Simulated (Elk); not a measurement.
**Bands of Cs2CoO2 in the lowest magnetic state tried**

Aim: the bands and densities of states of Cs2CoO2 in the lowest state of several starts.

Calculated with Elk 11.2.3 (patched build); PBE; all-electron APW+lo, Dirac cores, scalar-relativistic bands.

### Step 1. Starting point

The structure is tetragonal, space group I4/mmm (No. 139). Conventional cell: a = 4.407 Å, b = 4.407 Å, c = 13.592 Å, α = 90.00°, β = 90.00°, γ = 90.00°. Nearest to Cs lie 5 O at 3.06 to 3.14 Å. Nearest to Co lie 2 O at 1.69 Å. Nearest to O lie 1 Co at 1.69 Å and 5 Cs at 3.06 to 3.14 Å. invented: Cs2NiO2 (I4/mmm) with Co for Ni. Farther neighbours and most contacts between anions are not listed.

The cell is a made-up one and need not be a known phase.

### Step 2. Ground-state run

Bands and densities of states are read from a converged potential, so the magnetic state comes first.

This is the lowest of the starts that converged (ferro +).

The last three numbers of an atom's line are a seed field in its sphere. It points against the wanted moment and shrinks by the factor reducebf each loop.

The input, elk.in:

```
tasks
  0

xctype
  20

rgkmax
  7.0

nempty
  14

swidth
  0.0005

reducebf
  0.6

epsengy
  1e-05

maxscl
  100

lmaxi
  3

spincore
  .true.

spinpol
  .true.

sppath
  './'

avec
  -4.16432898960 4.16432898960 12.84287731968
  4.16432898960 -4.16432898960 12.84287731968
  4.16432898960 4.16432898960 -12.84287731968

atoms
  3
  'Cs.in'
  2
  0.3492092100 0.3492092100 0.0000000000   0.000000 0.000000 0.000000
  0.6507907900 0.6507907900 0.0000000000   0.000000 0.000000 0.000000
  'Co.in'
  1
  0.0000000000 0.0000000000 0.0000000000   0.000000 0.000000 -0.300000
  'O.in'
  2
  0.1243453400 0.1243453400 0.0000000000   0.000000 0.000000 0.000000
  0.8756546600 0.8756546600 0.0000000000   0.000000 0.000000 0.000000

ngridk
  6 6 6
```

Command:

```sh
$ OMP_NUM_THREADS=4 elk
```

Numbers of over 12 decimals in the logs are rounded to 6 here.

Log:

```text
Warning(gndstate): core states of species 2 leak from the muffin-tin :   0.9597054186E-02

--- INFO.OUT ---
┌─────────────────────────┐
│ Elk code version 11.2.3 │
└─────────────────────────┘

All units are atomic (Hartree, Bohr, etc.)

┌─────────────────────────────────────────────────┐
│ Ground-state run starting from atomic densities │
└─────────────────────────────────────────────────┘

Lattice vectors :
  -4.164328990       4.164328990       12.84287732
   4.164328990      -4.164328990       12.84287732
   4.164328990       4.164328990      -12.84287732

Species : 1 (Cs)
 parameters loaded from : Cs.in
 name : caesium
 nuclear charge    :   -55.00000000
 electronic charge :    55.00000000
 atomic mass :    242271.8146
 muffin-tin radius :    2.800000000
 number of radial points in muffin-tin :   1393
 inner part over the whole radius :   0.9975634425E-02
 number on inner part of muffin-tin    :    996
 approximate nuclear radius :   0.9115647269E-04
 number of mesh points to nuclear radius :    503
 atomic positions (lattice), magnetic fields (Cartesian) :
  1 :   0.34920921  0.34920921  0.00000000    0.00000000  0.00000000  0.00000000
  2 :  -0.34920921 -0.34920921  0.00000000    0.00000000  0.00000000  0.00000000

Species : 2 (Co)
 parameters loaded from : Co.in
 name : cobalt
 nuclear charge    :   -27.00000000
 electronic charge :    27.00000000
 atomic mass :    107428.6517
 muffin-tin radius :    1.796516511
 number of radial points in muffin-tin :    993
 inner part over the whole radius :   0.9921694785E-02
 number on inner part of muffin-tin    :    695
 approximate nuclear radius :   0.7243775530E-04
 number of mesh points to nuclear radius :    339
 atomic positions (lattice), magnetic fields (Cartesian) :
  1 :   0.00000000  0.00000000  0.00000000    0.00000000  0.00000000 -0.30000000

Species : 3 (O)
 parameters loaded from : O.in
 name : oxygen
 nuclear charge    :   -8.000000000
 electronic charge :    8.000000000
 atomic mass :    29165.12205
 muffin-tin radius :    1.347387383
 number of radial points in muffin-tin :    593
 inner part over the whole radius :   0.9887015712E-02
 number on inner part of muffin-tin    :    404
 approximate nuclear radius :   0.5115538663E-04
 number of mesh points to nuclear radius :    176
 atomic positions (lattice), magnetic fields (Cartesian) :
  1 :   0.12434534  0.12434534  0.00000000    0.00000000  0.00000000  0.00000000
  2 :  -0.12434534 -0.12434534  0.00000000    0.00000000  0.00000000  0.00000000

Total number of atoms per unit cell :    5
Total muffin-tin volume :    228.6846650
 ratio of muffin-tin to unit cell volume :   0.2566992814

Spin treatment :
 spin-polarised
 spin-polarised core states
 global magnetic field (Cartesian) :    0.000000000       0.000000000       0.000000000
 collinear magnetisation in z-direction

Number of Bravais lattice symmetries :   16
Number of crystal symmetries         :   16
Crystal has inversion symmetry
Real symmetric eigensolver will be used

k-point grid :      6     6     6
k-point offset :    0.000000000       0.000000000       0.000000000
k-point set is reduced with full crystal symmetry group
Total number of k-points :       30

Muffin-tin radius times maximum |G+k| :    7.000000000
 using average radius
Maximum |G+k| for APW functions       :    3.468337108
Maximum (1/2)|G+k|²                   :    6.014681146
Maximum |G| for potential and density :    12.00000000
Constant for pseudocharge density :    8
 order of it for each species :   15  15  13
 order of it for pair densities of each species (exact exchange by exxq0 0: 15) :   15   7   4
Radial integration step length :    1

G-vector grid sizes :     54    54    54
Number of G-vectors :    26025

Maximum angular momentum used for
 APW functions            :    8
 outer part of muffin-tin :    6
 inner part of muffin-tin :    3

Number of empty states         :     70
Total number of valence states :    206
Total number of core states    :     88

Third-order local-orbitals added for an l without core states : T
Total number of local-orbitals :     74

Exchange-correlation functional :     20     0     0
 Perdew-Burke-Ernzerhof, Phys. Rev. Lett. 77, 3865 (1996)
 gradient requirement :    1
 generalised gradient approximation (GGA)

Smearing type :    3
 Fermi-Dirac
Smearing width :   0.5000000000E-03
Effective electronic temperature (K) :    157.8875124

Mixing type :    3
 Broyden mixing, J. Phys. A: Math. Gen. 17, L317 (1984)

Kohn-Sham potential initialised from atomic data

┌──────────────────────────────┐
│ Self-consistent loop started │
└──────────────────────────────┘

┌─────────────────┐
│ Loop number : 1 │
└─────────────────┘

Energies :
 Fermi                       :     0.13189198617707E-01
 sum of occupied eigenvalues :     -10459.524592569
 electron kinetic            :      18153.440159234
 core electron kinetic       :      17510.754716641
 Coulomb                     :     -34817.222658710
 Coulomb potential           :     -28001.820521519
 nuclear-nuclear             :     -1508.5602542346
 electron-nuclear            :     -38635.815778532
 Hartree                     :      5327.1533740573
 Madelung                    :     -20816.312397950
 xc potential                :     -610.98792098713
 xc effective B-field        :    -0.169048
 external B-field            :      0.000000
 exchange                    :     -454.86668308684
 correlation                 :     -7.736958
 electron entropic           :    -0.30447958521240E-03
 total energy                :     -17126.386445324
 (external B-field energy excluded from total)

Density of states at Fermi energy :    378.5836613
 (states/Hartree/unit cell)

Estimated indirect band gap :   0.2631547418E-03
 from k-point 16 to k-point 12
Estimated direct band gap   :   0.9608116844E-03
 at k-point 22

Charges :
 core                        :    88.00000000
 valence                     :    65.00000000
 interstitial                :    9.472626087
 muffin-tins (core leakage)
  species : 1 (Cs)
   atom 1                    :    52.86329169     (  0.1224841380E-04)
   atom 2                    :    52.86329169     (  0.1224841380E-04)
  species : 2 (Co)
   atom 1                    :    24.25528430     (  0.9960035561E-02)
  species : 3 (O)
   atom 1                    :    6.772753116     (  0.2070010140E-05)
   atom 2                    :    6.772753116     (  0.2070010140E-05)
 total in muffin-tins        :    143.5273739
 total calculated charge     :    152.9898016
 total charge                :    153.0000000
 error                       :   0.1019835265E-01

Moments :
 interstitial                :   0.2160977979
 muffin-tins
  species : 1 (Cs)
   atom 1                    :  -0.2326094387E-02
   atom 2                    :  -0.2326094387E-02
  species : 2 (Co)
   atom 1                    :    2.583902831
  species : 3 (O)
   atom 1                    :   0.1025537114
   atom 2                    :   0.1025537114
 total in muffin-tins        :    2.784358065
 total moment                :    3.000455863

[... earlier loops left out ...]

┌──────────────────┐
│ Loop number : 24 │
└──────────────────┘

Energies :
 Fermi                       :     0.150691
 sum of occupied eigenvalues :     -10442.474430161
 electron kinetic            :      18155.534009944
 core electron kinetic       :      17509.986673100
 Coulomb                     :     -34817.753726642
 Coulomb potential           :     -27995.173944908
 nuclear-nuclear             :     -1508.5602542346
 electron-nuclear            :     -38642.992915854
 Hartree                     :      5333.7994434470
 Madelung                    :     -20820.166754188
 xc potential                :     -602.68648153262
 xc effective B-field        :    -0.148014
 external B-field            :      0.000000
 exchange                    :     -454.47775059224
 correlation                 :     -7.745363
 electron entropic           :    -0.22981715503412E-04
 total energy                :     -17124.442853072
 (external B-field energy excluded from total)

Density of states at Fermi energy :    21.21877462
 (states/Hartree/unit cell)

Estimated indirect band gap :   0.2165332243E-02
 from k-point 1 to k-point 28
Estimated direct band gap   :   0.7344431142E-02
 at k-point 9

Charges :
 core                        :    88.00000000
 valence                     :    65.00000000
 interstitial                :    9.954749370
 muffin-tins (core leakage)
  species : 1 (Cs)
   atom 1                    :    53.04824658     (  0.1206077286E-04)
   atom 2                    :    53.04824658     (  0.1206077286E-04)
  species : 2 (Co)
   atom 1                    :    24.56561555     (  0.9597054186E-02)
  species : 3 (O)
   atom 1                    :    6.191570960     (  0.2089841317E-05)
   atom 2                    :    6.191570960     (  0.2089841317E-05)
 total in muffin-tins        :    143.0452506
 total calculated charge     :    152.9902022
 total charge                :    153.0000000
 error                       :   0.9797758294E-02

Moments :
 interstitial                :   0.3225559781
 muffin-tins
  species : 1 (Cs)
   atom 1                    :   0.1584216158E-02
   atom 2                    :   0.1584216158E-02
  species : 2 (Co)
   atom 1                    :    2.211949201
  species : 3 (O)
   atom 1                    :   0.2310832937
   atom 2                    :   0.2310832937
 total in muffin-tins        :    2.677284220
 total moment                :    2.999840198

┌──────────────────────────────┐
│ Self-consistent loop stopped │
└──────────────────────────────┘

Warning : core states of species 2 leak from the muffin-tin :   0.9597054186E-02

Wrote STATE.OUT
```

Elapsed: 6 min, on 4 threads of Arm Neoverse V1, shared host; peak memory 0.64 GiB; 22 min of CPU time.

Spin moment in the muffin-tin sphere by atom:

```tsv
atom	spin moment in the muffin-tin sphere (μB)
Cs1	0.00
Cs2	0.00
Co3	2.21
O4	0.23
O5	0.23
```

This step gave:

* density of states at the Fermi level: 0.7798 states/eV/cell
* moment between the spheres: 0.3226 μB
* magnetization: 3.000 μB
* final state: ferromagnetic

### Step 3. Bands and density of states

The potential is kept. Point names follow a standard table for this cell's lattice and can differ from other conventions. The density of states is interpolated from the levels on the mesh (so its value at the Fermi level can differ from the smeared one of the ground-state run), and the bands are solved anew along a path of special points.

Edit elk.in of step 2 so:

```diff
@@ -1,3 +1,7 @@
 tasks
-  0
+  10
+  20
+  15
+  33
+  73
 
@@ -49,3 +53,3 @@
   1
-  0.0000000000 0.0000000000 0.0000000000   0.000000 0.000000 -0.300000
+  0.0000000000 0.0000000000 0.0000000000   0.000000 0.000000 -0.000300
   'O.in'
@@ -57 +61,22 @@
   6 6 6
+
+wplot
+  300 60 1
+  -0.35000 0.25000
+
+plot1d
+  7 84
+  0.00000000 0.00000000 0.00000000
+  0.00000000 0.00000000 0.50000000
+  0.25000000 0.25000000 0.25000000
+  0.00000000 0.50000000 0.00000000
+  0.00000000 0.00000000 0.00000000
+  0.50000000 0.50000000 -0.50000000
+  0.27628484 0.72371516 -0.27628484
+
+plot3d
+  0 0 0
+  1 0 0
+  0 1 0
+  0 0 1
+  38 38 38
```

Command:

```sh
$ OMP_NUM_THREADS=4 elk
```

Log:

```text
┌─────────────────────────────────┐
│ Elk code version 11.2.3 started │
└─────────────────────────────────┘

Info(readinput): the functional depends on the density's gradient
 muffin-tin radial points multiplied by    2.00000
 (not where nrmtscf is given)

┌───────────────────┐
│ Current task : 10 │
└───────────────────┘
Info(checkmt): changed muffin-tin radius of species 2 (Co) from   2.4000 to   1.7965
Info(checkmt): changed muffin-tin radius of species 3 (O) from   1.8000 to   1.3474

Info(writedos):
 Total density of states written to TDOS.OUT

 Partial density of states written to PDOS_Sss_Aaaaa.OUT
 for all species and atoms

 Spin-quantisation axis :    0.000000000       0.000000000       1.000000000

 Eigenvalues of a random matrix symmetrised with the site
 symmetries in the Yₗₘ basis written to ELMIREP.OUT for all
 species and atoms. Degenerate eigenvalues correspond to
 irreducible representations of each site symmetry group

 Interstitial density of states written to IDOS.OUT

 Fermi energy is at zero in plots

 DOS units are states/Hartree/unit cell

┌───────────────────┐
│ Current task : 20 │
└───────────────────┘

Info(bandstr):
 Band structure plot written to BAND.OUT

 Fermi energy is at zero in plot

 Vertex location lines written to BANDLINES.OUT

┌───────────────────┐
│ Current task : 15 │
└───────────────────┘

Info(writelsj):
 muffin-tin L, S and J expectation values written to LSJ.OUT

┌───────────────────┐
│ Current task : 33 │
└───────────────────┘

Info(rhoplot): 3D density plot written to RHO3D.OUT

┌───────────────────┐
│ Current task : 73 │
└───────────────────┘

Info(vecplot):
 3D magnetisation density written to MAG3D.OUT

┌──────────────────┐
│ Elk code stopped │
└──────────────────┘
```

Run time: 2.5 min. Hardware: 4 threads; peak memory 1.1 GiB; 8.5 min of CPU time.

The electronic bands at the labelled points (eV, zero at the Fermi level; # counts the bands kept):

```tsv
point	up #14	up #15	up #16	up #17	down #12	down #13	down #14	down #15
Γ	-2.06	-1.37	-0.13	-0.13	-1.51	-0.88	-0.73	-0.02
0.52 of the way	-2.09	-1.14	-0.43	-0.10	-1.57	-0.88	-0.32	0.20
X	-1.90	-0.82	-0.17	-0.07	-1.38	-0.93	0.19	0.37
halfway	-1.93	-0.83	-0.15	-0.08	-1.40	-0.92	0.19	0.37
P	-1.97	-0.82	-0.10	-0.10	-1.45	-0.92	0.19	0.38
0.53 of the way	-2.08	-1.12	-0.31	-0.28	-1.70	-0.91	-0.30	0.34
N	-2.05	-1.30	-0.50	-0.41	-1.93	-0.85	-0.58	0.33
halfway	-2.09	-1.28	-0.31	-0.27	-1.75	-0.87	-0.55	0.13
Γ	-2.06	-1.37	-0.13	-0.13	-1.51	-0.88	-0.73	-0.02
0.45 of the way	-2.04	-1.42	-0.15	-0.14	-1.48	-0.87	-0.74	-0.03
M	-2.00	-1.65	-0.23	-0.23	-1.44	-0.90	-0.88	-0.04
halfway	-2.08	-1.52	-0.36	-0.26	-1.63	-0.88	-0.73	0.09
S	-2.07	-1.34	-0.49	-0.40	-1.90	-0.87	-0.60	0.32
```

The density of states has structure finer than the step of the table below, so its rows give means over 0.5 eV, whole bins alone (the curve runs from -9.52 to 6.75 eV). Peaks (eV: height): up -7.56: 9.15, -4.24: 8.58, -2.12: 12.1, -0.27: 6.75; down -7.56: 9.40, -2.01: 6.32, -0.87: 6.14, 1.63: 9.58; Cs1 p up -8.27: 1.98, -7.56: 3.83; Cs1 p down -8.27: 2.01, -8.05: 1.97, -7.56: 3.95; Co3 d up -4.24: 4.40, -3.10: 4.82, -2.12: 4.58, -0.27: 2.54.

The density of states by energy, zero at the Fermi level; means over each step; 7 of 8 lines; values in states/eV/cell:

```tsv
energy (eV)	up	down	Cs1 p up	Cs1 p down	Co3 d up	Co3 d down	O4 p up
-9.0	0	0	0	0	0	0	0
-8.5	1.76	1.62	0.663	0.615	0.00656	0.00344	0.0106
-8.0	4.75	4.69	1.87	1.86	0.0189	0.0101	0.0231
-7.5	5.49	5.70	2.30	2.39	0.0128	0.00597	0.0164
-7.0	4.3e-4	4.8e-4	1.9e-4	2.1e-4	0	0	0
-6.5	0	0	0	0	0	0	0
-6.0	0	0	0	0	0	0	0
-5.5	0	0	0	0	0	0	0
-5.0	1.59	0	0.0270	0	0.535	0	0.262
-4.5	2.34	0.138	0.0260	0.00138	1.11	0.0317	0.258
-4.0	2.07	1.86	0.0374	0.0276	1.08	0.445	0.191
-3.5	0.0138	0	6.1e-6	0	0.0118	0	0
-3.0	1.99	2.33	0.00123	0.0207	1.72	0.616	3.0e-4
-2.5	3.01	1.67	0.0261	0.0316	0.103	0.473	0.713
-2.0	4.99	3.84	0.0705	0.0407	1.63	0.0140	0.801
-1.5	0.944	2.16	0.0132	0.0500	0.286	0.00394	0.0396
-1.0	1.06	2.04	0.00899	0.00500	0.347	1.68	0.0427
-0.5	2.56	1.57	0.0114	0.0213	0.992	0.530	0.428
0.0	1.44	1.52	0.0136	0.00227	0.525	1.04	0.259
0.5	0	0.874	0	2.3e-4	0	0.708	0
1.0	0	0	0	0	0	0	0
1.5	0	3.67	0	0.0115	0	2.19	0
2.0	0	0.326	0	0.00174	0	0.189	0
2.5	0.00294	9.1e-4	0	0	2.0e-5	0	5.9e-5
3.0	0.624	0.256	0.00468	0.00141	0.0344	0.00669	0.0176
3.5	1.54	1.55	0.0192	0.0173	0.0654	0.0907	0.0538
4.0	1.45	1.12	0.0116	0.00931	0.0896	0.0706	0.0501
4.5	1.29	1.32	0.0130	0.0111	0.0707	0.107	0.0343
5.0	2.23	2.28	0.0428	0.0330	0.0762	0.136	0.0498
5.5	1.67	2.02	0.0356	0.0454	0.0503	0.123	0.0271
6.0	2.15	2.05	0.0240	0.0225	0.0423	0.0747	0.0412
```

### Step 4. Results

* state: ferromagnetic
* largest moment: 2.21 μB

What this shows: Right at the Fermi level (the table gives means over its steps) the density of states is 0.0016 states/eV a cell for spin up and 1.1 for spin down. Within the window shown, the centres of the Co3 d states of the two spins lie 2.4 eV apart, a rough measure of the splitting of the spins. The state is the lowest of the starts that converged; no opposed start was among them. These are Kohn–Sham levels without spin–orbit coupling. With a GGA and lmaxo under 10 this build's totals carry angular errors that reach some ten meV an atom in oxides, so smaller differences are in doubt.

[Logs and program files are shortened in this print: banners, set-up blocks, solver, clock and traceback lines can be left out without a mark of their own.]

[Logs are printed without paths, hosts, clocks, repeated set-up lines and the standing remarks that a program may print on its own settings, such as how far it seeks lower states.]

[Hosts, paths, dates, database ids (printed as entryN), source tags and the programs' standing remarks are cut or masked in the printed files.]

[Where a cell is said to come from a database of computed structures, the database is the Materials Project.]
